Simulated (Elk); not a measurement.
# Li2CoCl4: moments or none

Wanted: the moments of Li2CoCl4 and the energy gained by spin polarisation.

Main program and level: Elk 11.2.3 (patched build); PBE with U = 3.50 eV on Co d; all-electron APW+lo, Dirac cores, scalar-relativistic bands.

**1. The structure**

It takes space group Cmmm (No. 65, orthorhombic). The conventional cell has a = 7.238 Å, b = 9.831 Å, c = 3.589 Å, α = 90.00°, β = 90.00°, γ = 90.00°. Nearest to Li lie 6 Cl at 2.46 to 2.55 Å. Co has 6 Cl at 2.30 to 2.44 Å nearest. Nearest to Cl lie 2 Co at 2.44 Å and 2 Li at 2.46 Å. Cl has 1 Co at 2.30 Å and 4 Li at 2.55 Å nearest. Farther neighbours and most contacts between anions are not listed.

Coordinates:

```cif
data_structure
_symmetry_space_group_name_H-M 'P 1'
_symmetry_Int_Tables_number 1
_cell_length_a 6.1042
_cell_length_b 6.1042
_cell_length_c 3.5895
_cell_angle_alpha 90.000
_cell_angle_beta 90.000
_cell_angle_gamma 107.273
_cell_volume 127.72
loop_
_atom_site_label
_atom_site_type_symbol
_atom_site_fract_x
_atom_site_fract_y
_atom_site_fract_z
_atom_site_occupancy
Li1 Li 0.50000 0.00000 0.50000 1
Li2 Li 0.00000 0.50000 0.50000 1
Co3 Co 0.00000 0.00000 0.00000 1
Cl4 Cl 0.77130 0.77130 0.50000 1
Cl5 Cl 0.76647 0.23353 0.00000 1
Cl6 Cl 0.22870 0.22870 0.50000 1
Cl7 Cl 0.23353 0.76647 0.00000 1
```

The cell comes from a database of computed structures and need not be the stable phase.

**2. Start 1: ferro +**

Parallel moments need no larger cell; this start tests for a ferromagnetic state only. A Hubbard term is added for the open shell, at a value in common use.

Moments are seeded by fields in the spheres (the last three columns under atoms), set against the wanted direction and reduced each loop.

elk.in

```
tasks
  0

xctype
  20

rgkmax
  7.0

nempty
  8

swidth
  0.001837

reducebf
  0.6

epsengy
  1e-05

maxscl
  100

lmaxi
  3

lmaxo
  10

lmaxapw
  10

spinpol
  .true.

sppath
  './'

avec
  6.83933787289 -9.28907705910 0.00000000000
  6.83933787289 9.28907705910 0.00000000000
  0.00000000000 0.00000000000 6.78313428100

atoms
  3
  'Li.in'
  2
  0.5000000000 0.0000000000 0.5000000000   0.000000 0.000000 0.000000
  0.0000000000 0.5000000000 0.5000000000   0.000000 0.000000 0.000000
  'Co.in'
  1
  0.0000000000 0.0000000000 0.0000000000   0.000000 0.000000 -0.300000
  'Cl.in'
  4
  0.7713001700 0.7713001700 0.5000000000   0.000000 0.000000 0.000000
  0.7664696000 0.2335304000 0.0000000000   0.000000 0.000000 0.000000
  0.2286998300 0.2286998300 0.5000000000   0.000000 0.000000 0.000000
  0.2335304000 0.7664696000 0.0000000000   0.000000 0.000000 0.000000

ngridk
  6 6 6

dft+u
  1 1
  2 2 0.128623 0.000000
```

Run with:

```
> OMP_NUM_THREADS=4 elk
```

Numbers of over 12 decimals in the logs are rounded to 6 here.

Output:

```text
Warning(init1): few empty states an atom for a second variation :    8.000000000
 they are its basis, with spin, DFT+U, afieldc (12 by default), in Hartree-Fock and RDMFT; 30 and more for pressures
Warning(gndstate): core states of species 2 leak from the muffin-tin :   0.1061887297E-02

--- INFO.OUT ---
┌─────────────────────────┐
│ Elk code version 11.2.3 │
└─────────────────────────┘

All units are atomic (Hartree, Bohr, etc.)

┌─────────────────────────────────────────────────┐
│ Ground-state run starting from atomic densities │
└─────────────────────────────────────────────────┘

Lattice vectors :
   6.839337873      -9.289077059       0.000000000
   6.839337873       9.289077059       0.000000000
   0.000000000       0.000000000       6.783134281

Reciprocal lattice vectors :
  0.4593416369     -0.3382028843       0.000000000
  0.4593416369      0.3382028843      -0.000000000
  -0.000000000       0.000000000      0.9262952858

Unit cell volume      :    861.8804603
Brillouin zone volume :   0.2878011799

Muffin-tin inner radius fraction :   0.1000000000E-01

Nuclei treated as point charges

Species : 1 (Li)
 parameters loaded from : Li.in
 name : lithium
 nuclear charge    :   -3.000000000
 electronic charge :    3.000000000
 atomic mass :    12652.66898
 muffin-tin radius :    1.800000000
 number of radial points in muffin-tin :    593
 inner part over the whole radius :   0.9806707936E-02
 number on inner part of muffin-tin    :    401
 approximate nuclear radius :   0.4000070961E-04
 number of mesh points to nuclear radius :    148
 atomic positions (lattice), magnetic fields (Cartesian) :
  1 :   0.50000000  0.00000000  0.50000000    0.00000000  0.00000000  0.00000000
  2 :   0.00000000  0.50000000  0.50000000    0.00000000  0.00000000  0.00000000

Species : 2 (Co)
 parameters loaded from : Co.in
 name : cobalt
 nuclear charge    :   -27.00000000
 electronic charge :    27.00000000
 atomic mass :    107428.6517
 muffin-tin radius :    2.237511528
 number of radial points in muffin-tin :    993
 inner part over the whole radius :   0.9890610007E-02
 number on inner part of muffin-tin    :    699
 approximate nuclear radius :   0.7243775530E-04
 number of mesh points to nuclear radius :    335
 atomic positions (lattice), magnetic fields (Cartesian) :
  1 :   0.00000000  0.00000000  0.00000000    0.00000000  0.00000000 -0.30000000

Species : 3 (Cl)
 parameters loaded from : Cl.in
 name : chlorine
 nuclear charge    :   -17.00000000
 electronic charge :    17.00000000
 atomic mass :    64626.86550
 muffin-tin radius :    2.051052234
 number of radial points in muffin-tin :    793
 inner part over the whole radius :   0.9819045439E-02
 number on inner part of muffin-tin    :    553
 approximate nuclear radius :   0.6305718926E-04
 number of mesh points to nuclear radius :    254
 atomic positions (lattice), magnetic fields (Cartesian) :
  1 :  -0.22869983 -0.22869983  0.50000000    0.00000000  0.00000000  0.00000000
  2 :  -0.23353040  0.23353040  0.00000000    0.00000000  0.00000000  0.00000000
  3 :   0.22869983  0.22869983  0.50000000    0.00000000  0.00000000  0.00000000
  4 :   0.23353040 -0.23353040  0.00000000    0.00000000  0.00000000  0.00000000

Total number of atoms per unit cell :    7
Total muffin-tin volume :    240.3511003
 ratio of muffin-tin to unit cell volume :   0.2788682554

Spin treatment :
 spin-polarised
 global magnetic field (Cartesian) :    0.000000000       0.000000000       0.000000000
 collinear magnetisation in z-direction

Number of Bravais lattice symmetries :    8
Number of crystal symmetries         :    8
Crystal has inversion symmetry
Real symmetric eigensolver will be used

k-point grid :      6     6     6
k-point offset :    0.000000000       0.000000000       0.000000000
k-point set is reduced with full crystal symmetry group
Total number of k-points :       52

Muffin-tin radius times maximum |G+k| :    7.000000000
 using average radius
Maximum |G+k| for APW functions       :    3.489600873
Maximum (1/2)|G+k|²                   :    6.088657128
Maximum |G| for potential and density :    12.00000000
Constant for pseudocharge density :    7
 order of it for each species :   14  14  14
 order of it for pair densities of each species (exact exchange by exxq0 0: 18) :    7  12  10
Radial integration step length :    1

G-vector grid sizes :     45    45    27
Number of G-vectors :    25085

Maximum angular momentum used for
 APW functions            :   10
 outer part of muffin-tin :   10
 inner part of muffin-tin :    3

Total nuclear charge    :   -101.0000000
Total core charge       :    52.00000000
Total valence charge    :    49.00000000
Total excess charge     :    0.000000000
Total electronic charge :    101.0000000

Effective Wigner radius, rₛ :    1.267687916

Number of empty states         :     56
Total number of valence states :    162
Total number of core states    :     52

Third-order local-orbitals added for an l without core states : T
Total number of local-orbitals :     60

Exchange-correlation functional :     20     0     0
 Perdew-Burke-Ernzerhof, Phys. Rev. Lett. 77, 3865 (1996)
 gradient requirement :    1
 generalised gradient approximation (GGA)

DFT+U calculation
 fully localised limit (FLL)
 see Phys. Rev. B 52, R5467 (1995)
 species : 2 (Co), l = 2, U =   0.12862300, J =   0.00000000

Smearing type :    3
 Fermi-Dirac
Smearing width :   0.1837000000E-02
Effective electronic temperature (K) :    580.0787206

Mixing type :    3
 Broyden mixing, J. Phys. A: Math. Gen. 17, L317 (1984)

Kohn-Sham potential initialised from atomic data

┌──────────────────────────────┐
│ Self-consistent loop started │
└──────────────────────────────┘

┌─────────────────┐
│ Loop number : 1 │
└─────────────────┘

Energies :
 Fermi                       :     0.87989098519402E-02
 sum of occupied eigenvalues :     -1868.7040650411
 electron kinetic            :      3285.2249849917
 core electron kinetic       :      3058.7946453212
 Coulomb                     :     -6364.7787932458
 Coulomb potential           :     -4913.6899685704
 nuclear-nuclear             :     -427.76572221087
 electron-nuclear            :     -6969.2517232033
 Hartree                     :      1032.2386521683
 Madelung                    :     -3907.9338089606
 xc potential                :     -240.09829688740
 xc effective B-field        :    -0.140730
 external B-field            :      0.000000
 exchange                    :     -172.37096251658
 correlation                 :     -4.101479
 DFT+U                       :     0.370580
 electron entropic           :    -0.24839748093720E-02
 total energy                :     -3255.6581538291
[...]
xc effective B-field        :    -0.176607
 external B-field            :      0.000000
 exchange                    :     -172.41527576270
 correlation                 :     -4.098323
 DFT+U                       :     0.398579
 electron entropic           :    -0.56010578478720E-03
 total energy                :     -3255.3299291059
 (external B-field energy excluded from total)

Density of states at Fermi energy :    49.70253901
 (states/Hartree/unit cell)

Estimated indirect band gap :   0.1647686990E-03
 from k-point 1 to k-point 9
Estimated direct band gap   :   0.1254658801E-02
 at k-point 11

Charges :
 core                        :    52.00000000
 valence                     :    49.00000000
 interstitial                :    10.09716744
 muffin-tins (core leakage)
  species : 1 (Li)
   atom 1                    :    2.110115782     (   0.000000000    )
   atom 2                    :    2.110115782     (   0.000000000    )
  species : 2 (Co)
   atom 1                    :    25.52374551     (  0.1061970427E-02)
  species : 3 (Cl)
   atom 1                    :    15.25206783     (  0.4644821554E-04)
   atom 2                    :    15.32735991     (  0.4653532399E-04)
   atom 3                    :    15.25206783     (  0.4644821554E-04)
   atom 4                    :    15.32735991     (  0.4653532399E-04)
 total in muffin-tins        :    90.90283256
 total calculated charge     :    100.9987480
 total charge                :    101.0000000
 error                       :   0.1252019623E-02

Moments :
 interstitial                :   0.1148987389
 muffin-tins
  species : 1 (Li)
   atom 1                    :  -0.1140413267E-03
   atom 2                    :  -0.1140413267E-03
  species : 2 (Co)
   atom 1                    :    2.622524774
  species : 3 (Cl)
   atom 1                    :   0.9502244992E-01
   atom 2                    :   0.3638023023E-01
   atom 3                    :   0.9502244992E-01
   atom 4                    :   0.3638023023E-01
 total in muffin-tins        :    2.885102052
 total moment                :    3.000000790

RMS change in Kohn-Sham potential (target) :    4.233958646     (  0.1000000000E-05)
Absolute change in total energy (target)   :   0.3282247232     (  0.1000000000E-04)

[... loops 3 to 31 left out ...]

┌──────────────────┐
│ Loop number : 32 │
└──────────────────┘

Energies :
 Fermi                       :     0.129020
 sum of occupied eigenvalues :     -1857.7736922340
 electron kinetic            :      3284.8608047987
 core electron kinetic       :      3057.9771472950
 Coulomb                     :     -6363.5933451669
 Coulomb potential           :     -4914.1853522795
 nuclear-nuclear             :     -427.76572221087
 electron-nuclear            :     -6966.2552346343
 Hartree                     :      1030.4276116783
 Madelung                    :     -3906.5006690271
 xc potential                :     -228.25385031163
 xc effective B-field        :    -0.195297
 external B-field            :      0.000000
 exchange                    :     -172.35145555521
 correlation                 :     -4.094776
 DFT+U                       :     0.411895
 electron entropic           :    -0.37759849272130E-08
 total energy                :     -3254.7668770227
 (external B-field energy excluded from total)

Density of states at Fermi energy :   0.6649390402E-04
 (states/Hartree/unit cell)

Estimated indirect band gap :   0.5186334566E-01
 from k-point 52 to k-point 52
Estimated direct band gap   :   0.5186334566E-01
 at k-point 52

Charges :
 core                        :    52.00000000
 valence                     :    49.00000000
 interstitial                :    10.12909836
 muffin-tins (core leakage)
  species : 1 (Li)
   atom 1                    :    2.111196265     (   0.000000000    )
   atom 2                    :    2.111196265     (   0.000000000    )
  species : 2 (Co)
   atom 1                    :    25.47602143     (  0.1061887896E-02)
  species : 3 (Cl)
   atom 1                    :    15.28374786     (  0.4692495022E-04)
   atom 2                    :    15.30249598     (  0.4704568308E-04)
   atom 3                    :    15.28374786     (  0.4692495022E-04)
   atom 4                    :    15.30249598     (  0.4704568308E-04)
 total in muffin-tins        :    90.87090164
 total calculated charge     :    100.9987480
 total charge                :    101.0000000
 error                       :   0.1252045535E-02

Moments :
 interstitial                :  -0.1335373481
 muffin-tins
  species : 1 (Li)
   atom 1                    :  -0.1280744286E-02
   atom 2                    :  -0.1280744286E-02
  species : 2 (Co)
   atom 1                    :   -2.705847446
  species : 3 (Cl)
   atom 1                    :  -0.6181188974E-01
   atom 2                    :  -0.1721454891E-01
   atom 3                    :  -0.6181188974E-01
   atom 4                    :  -0.1721454891E-01
 total in muffin-tins        :   -2.866461812
 total moment                :   -2.999999160

RMS change in Kohn-Sham potential (target) :   0.8176900826E-06 (  0.1000000000E-05)
Absolute change in total energy (target)   :   0.6273266536E-05 (  0.1000000000E-04)

Convergence targets achieved

┌──────────────────┐
│ Loop number : 33 │
└──────────────────┘

Energies :
 Fermi                       :     0.129019
 sum of occupied eigenvalues :     -1857.7737191950
 electron kinetic            :      3284.8607981933
 core electron kinetic       :      3057.9771449865
 Coulomb                     :     -6363.5933478599
 Coulomb potential           :     -4914.1853303664
 nuclear-nuclear             :     -427.76572221087
 electron-nuclear            :     -6966.2552618668
 Hartree                     :      1030.4276362178
 Madelung                    :     -3906.5006826767
 xc potential                :     -228.25388929462
 xc effective B-field        :    -0.195298
 external B-field            :      0.000000
 exchange                    :     -172.35145668292
 correlation                 :     -4.094776
 DFT+U                       :     0.411895
 electron entropic           :    -0.37764066764927E-08
 total energy                :     -3254.7668873004
 (external B-field energy excluded from total)

Density of states at Fermi energy :   0.6650179667E-04
 (states/Hartree/unit cell)

Estimated indirect band gap :   0.5186290475E-01
 from k-point 52 to k-point 52
Estimated direct band gap   :   0.5186290475E-01
 at k-point 52

Charges :
 core                        :    52.00000000
 valence                     :    49.00000000
 interstitial                :    10.12909822
 muffin-tins (core leakage)
  species : 1 (Li)
   atom 1                    :    2.111196261     (   0.000000000    )
   atom 2                    :    2.111196261     (   0.000000000    )
  species : 2 (Co)
   atom 1                    :    25.47602275     (  0.1061887297E-02)
  species : 3 (Cl)
   atom 1                    :    15.28374736     (  0.4692493417E-04)
   atom 2                    :    15.30249590     (  0.4704569097E-04)
   atom 3                    :    15.28374736     (  0.4692493417E-04)
   atom 4                    :    15.30249590     (  0.4704569097E-04)
 total in muffin-tins        :    90.87090178
 total calculated charge     :    100.9987480
 total charge                :    101.0000000
 error                       :   0.1252044799E-02

Moments :
 interstitial                :  -0.1335377548
 muffin-tins
  species : 1 (Li)
   atom 1                    :  -0.1280843961E-02
   atom 2                    :  -0.1280843961E-02
  species : 2 (Co)
   atom 1                    :   -2.705851762
  species : 3 (Cl)
   atom 1                    :  -0.6180935412E-01
   atom 2                    :  -0.1721462345E-01
   atom 3                    :  -0.6180935412E-01
   atom 4                    :  -0.1721462345E-01
 total in muffin-tins        :   -2.866461405
 total moment                :   -2.999999160

┌──────────────────────────────┐
│ Self-consistent loop stopped │
└──────────────────────────────┘

Warning : core states of species 2 leak from the muffin-tin :   0.1061887297E-02

Wrote STATE.OUT
```

Run time: 46 min. Hardware: 4 threads of Intel Xeon 6975P-C (Granite Rapids), shared host; peak memory 0.76 GiB; 2.8 h of CPU time.

Spin moment in the muffin-tin sphere by atom:

```tsv
atom	spin moment in the muffin-tin sphere (μB)
Li1	0.00
Li2	0.00
Co3	-2.71
Cl4	-0.06
Cl5	-0.02
Cl6	-0.06
Cl7	-0.02
```

Read from the output:

```
density of states at the Fermi level : 2.44e-6 states/eV/cell
moment between the spheres           : -0.1335 μB
magnetization                        : -3.000 μB
final state                          : ferromagnetic
```

The seeded moments ended reversed as a whole, which leaves the pattern as it was.

After 33 cycles the largest moment stands at 2.71 μB.

[end of part 1 of 2]

[Logs and program files are shortened in this print: banners, set-up blocks, solver, clock and traceback lines can be left out without a mark of their own.]

[Logs are printed without paths, hosts, clocks, repeated set-up lines and the standing remarks that a program may print on its own settings, such as how far it seeks lower states.]

[Hosts, paths, dates, database ids (printed as entryN), source tags and the programs' standing remarks are cut or masked in the printed files.]

[Where a cell is said to come from a database of computed structures, the database is the Materials Project.]
